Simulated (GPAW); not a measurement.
# Core-hole calculation of the Ti K edge in Ti2O (P-3m1), part 2 of 2

Aim: the near-edge shape at the Ti K edge of Ti2O (P-3m1), and what the core hole does to it.

GPAW 26.7.0; X-ray absorption from dipole matrix elements to empty bands, plane-wave PAW LDA.

So far. Step 5 (Spectrum with XCH, Ti atom 1): The total-energy difference is 4969.85 eV. One term is added: -22.68 eV, since the hole is spin-paired here and a spin-polarised one costs that much less in the free atom (computed apart). The photon energy is then 4947.17 eV. The tabulated edge of the element is 4966 eV. The functional leaves an error in such absolute values: in the free atom LDA prices this hole 13.2 eV below PBE (computed apart), and PBE is itself good to a few eV.

**8. Spectrum with XCH, Ti atom 1**

This attempt departs from the first core-hole run: k mesh of the field to 1×1×1.

Input file xas.py:

```python
import numpy as np
from ase import Atoms
from ase.parallel import parprint, paropen
from gpaw import GPAW, PW, FermiDirac, Mixer, MixerDif, setup_paths
from gpaw.test import gen
setup_paths.insert(0, '.')
gen('Ti', name='fch1s', xcname='LDA', corehole=(1, 0, 1), write_xml=True)
from gpaw.mpi import world
world.barrier()

atoms = Atoms('Ti16O8',
    cell=[[-4.3791, 2.52827456, 4.713],
     [4.3791, -2.52827456, 4.713],
     [2.9194, 5.05654913, -4.713]],
    scaled_positions=[[0.56896333, 0.40229667, 0.25],
     [0.06896333, 0.90229667, 0.25],
     [0.44396333, 0.77729667, 0.5],
     [0.94396333, 0.27729667, 0.5],
     [0.81896333, 0.65229667, 0.75],
     [0.31896333, 0.15229667, 0.75],
     [0.19396333, 0.52729667, 0],
     [0.69396333, 0.02729667, 0],
     [0.18103667, 0.34770333, 0.25],
     [0.68103667, 0.84770333, 0.25],
     [0.05603667, 0.72270333, 0.5],
     [0.55603667, 0.22270333, 0.5],
     [0.43103667, 0.59770333, 0.75],
     [0.93103667, 0.09770333, 0.75],
     [0.80603667, 0.47270333, 0],
     [0.30603667, 0.97270333, 0],
     [0, 0, 0],
     [0.5, 0.5, 0],
     [0.875, 0.375, 0.25],
     [0.375, 0.875, 0.25],
     [0.25, 0.25, 0.5],
     [0.75, 0.75, 0.5],
     [0.625, 0.125, 0.75],
     [0.125, 0.625, 0.75]],
    pbc=True)
atoms.calc = calc = GPAW(legacy_gpaw=True, mode=PW(500), xc='LDA', setups={0: 'fch1s'},
    kpts={'size': (1, 1, 1), 'gamma': True}, occupations=FermiDirac(0.1),
    charge=-1, mixer=Mixer(0.1, 5, 50), maxiter=150,
    convergence={'density': 0.0001}, txt='scf.txt')
energy = atoms.get_potential_energy() + calc.get_reference_energy()
ef = calc.get_fermi_level()
out = dict(energy=energy, fermi=ef, forces=atoms.get_forces().tolist())
parprint(f'all-electron energy {energy:.4f} eV, Fermi level {ef:.4f} eV')
ev = np.array([[calc.get_eigenvalues(k, s) for k in range(len(calc.get_ibz_k_points()))] for s in range(calc.get_number_of_spins())])
out['homo'], out['lumo'], out['counts'] = ev[ev < ef].max(), ev[ev > ef].min(), sorted(set((ev < ef).sum((0, 2)).tolist()))
out['filled'] = (ev[:, 0] < ef).sum(1).tolist()

from ase.units import Ha
from gpaw.xas import dipole_matrix_elements
nb = int(calc.get_number_of_electrons() / 2) + 248
top, nb = nb, nb + 8 + nb // 12
nscf = calc.fixed_density(kpts={'size': (3, 3, 3), 'gamma': True}, nbands=nb,
    convergence={'bands': top, 'eigenstates': 1e-5}, maxiter=60, txt='nscf.txt')
cell = atoms.cell.array
ops = [cell.T @ U.T @ np.linalg.inv(cell.T) for U in nscf.wfs.kd.symmetry.op_scc]
E = np.arange(-6, 34, 0.1)
fwhm = np.interp(E, [4, 25], [0.94, 3.5])
Y, X, zero, highest = 0, 0, 1e9, 1e9
for spin in range(nscf.get_number_of_spins()):
    wfs = nscf.wfs
    A = dipole_matrix_elements(wfs.setups[0])
    eps = np.zeros((wfs.kd.nibzkpts, nb))
    d = np.zeros((3, A.shape[1], wfs.kd.nibzkpts, nb), complex)
    for kpt in wfs.kpt_u:
        if kpt.s == spin and 0 in kpt.P_ani:
            eps[kpt.k] = kpt.eps_n * Ha
            d[:, :, kpt.k] = (kpt.weight * wfs.nspins / 2) ** 0.5 * np.inner(A, kpt.P_ani[0])
    world.sum(eps)
    world.sum(d)
    T = np.einsum('amkn,bmkn->abkn', d, d.conj()).real
    T = sum(np.einsum('ai,ijkn,bj->abkn', R, T, R) for R in ops) / len(ops)
    empty = eps > ef
    zero, highest = min(zero, eps[empty].min()), min(highest, eps[:, top - 1].min())
    lines = [(eps, T, empty)] if spin == 0 else lines + [(eps, T, empty)]
for eps, T, empty in lines:
    f = np.einsum('aakn->akn', T).reshape(3, -1)
    x = eps.ravel() - zero
    w = np.interp(x, E, fwhm) / 2.35482
    g = np.exp(-0.5 * ((E[:, None] - x) / w) ** 2) / (w * (2 * np.pi) ** 0.5)
    Y = Y + (f * empty.ravel()) @ g.T
    X = X + (f * ~empty.ravel()) @ g.T
out.update(E=E.round(2).tolist(), xas=Y.tolist(), xes=X.tolist(), zero=zero, valid=highest - zero, nk=len(eps), nb=nb)
for i in range(0, len(E), 10):
    parprint(f'{E[i]:7.2f}', *(f'{v:10.3e}' for v in Y[:, i]))
import json
with paropen('out.json', 'w') as f:
    json.dump(out, f)
```

Run with:

```bash
OMP_NUM_THREADS=1 mpirun -n 4 gpaw python xas.py
```

The job ended after 7.7 min (4 MPI ranks of Arm Neoverse V2, shared host; peak memory 0.04 GiB).

The run was cut off at its time limit.

The fault put into the input: the field is made at the zone centre alone.

The first core-hole run, which has the sound setting, is the one that is kept.

**9. What the core hole does**

Both curves are counted from their own zero, so only the shift of weight within the empty states shows.

```tsv
E (eV)	no hole	XCH
-2.0	0.00	0.00
-1.0	0.00	0.00
0.0	0.04	0.03
1.0	0.22	0.16
2.0	0.21	0.28
3.0	0.35	0.38
4.0	0.42	0.37
5.0	0.43	0.55
6.0	0.72	0.72
7.0	0.91	0.88
8.0	0.76	0.83
9.0	0.69	0.59
10.0	0.75	0.80
11.0	0.84	1.09
12.0	1.37	1.51
13.0	1.79	1.90
14.0	1.89	1.92
15.0	1.78	1.72
16.0	1.70	1.61
17.0	1.64	1.49
18.0	1.48	1.36
19.0	1.34	1.22
20.0	1.25	1.11
21.0	1.12	0.99
22.0	0.99	0.89
23.0	0.92	0.84
24.0	0.86	0.79
25.0	0.80	0.75
26.0	0.77	0.73
27.0	0.78	0.75
28.0	0.81	0.80
29.0	0.84	0.83
30.0	0.87	0.86
31.0	0.91	0.90
32.0	0.97	0.96
```

With each curve scaled to its own mean, the area from −2 to 6 eV with the hole is 2.1 against 2.0, and the centre of weight from −1 to 20 eV moves by -0.2 eV (first and strongest maxima below 20 eV: 1.4 eV (0.27), 7.1 eV (0.91) and 13.9 eV (1.89) without the hole, 7.4 eV (0.93) and 13.5 eV (1.97) with it), a small effect on these measures.

**10. Summary of results**

```json
{
  "absorber and edge": "Ti K, atom 1 of the ground-state input (counted from 1)",
  "surroundings": "3 O at 2.14 Å (pyramidal, site symmetry 3m)",
  "highest intensity below 24 eV": "13.5 eV above the zero, height 1.97",
  "photon energy of the zero, with the added terms": "4947.2 eV (raw 4969.8 eV; LDA puts this hole about 13 eV below PBE, itself good to a few eV)"
}
```

**Reading.** The Ti K edge of atom 1, with 3 O at 2.14 Å (pyramidal, site symmetry 3m), has its highest intensity of the first 24 eV at 13.5 eV above the zero, near 4961 eV in photon energy (LDA puts this hole about 13 eV below PBE, itself good to a few eV), 2.0 times the mean level of the first 20 eV (Gaussian full width 0.94 eV up to 4 eV, rising linearly to 3.5 eV at 25 eV). With each curve scaled to its own mean, the area from −2 to 6 eV with the hole is 2.1 against 2.0, and the centre of weight from −1 to 20 eV moves by -0.2 eV (first and strongest maxima below 20 eV: 1.4 eV (0.27), 7.1 eV (0.91) and 13.9 eV (1.89) without the hole, 7.4 eV (0.93) and 13.5 eV (1.97) with it), a small effect on these measures. Changing the core hole from full to half alters the shape by 5 % r.m.s., so the result is insensitive to this choice. At the Ti K edge of atom 1 polarisation matters most near 16.1 eV, where the curves differ by 0.4 on this scale. The strongest dipole feature below the main edge lies at 7.4 eV (height 0.93); the site lacks an inversion centre, which allows local p–d mixing besides the mixing with the neighbours' empty states; the run doesn't separate the two. The unit cell's mesh shows no gap over 0.35 eV. That is right for a metallic compound; for a small-gap or correlated insulator it would be the fault of the functional or of the assumed magnetic order, and the hole would be screened too well. Quadrupole 1s→3d transitions, which feed the pre-edge, are not in the dipole spectrum. The mesh is coarse (0.36 Å⁻¹ between points), so small maxima may be mesh ripples. The structure is a published determination, not relaxed.

[Logs are printed without paths, hosts, clocks, repeated set-up lines and the standing remarks that a program may print on its own settings, such as how far it seeks lower states.]

[Hosts, paths, dates, database ids (printed as entryN), source tags and the programs' standing remarks are cut or masked in the printed files.]

[Lists of maxima count a maximum above −3 eV only where it reaches 4 % of the highest in the window and stands out from its surroundings by 2 % of it (1.5 % where it reaches 55 %); shoulders and weaker maxima are passed over, and of the rest the first, up to two pre-edge ones and the few strongest are named.]
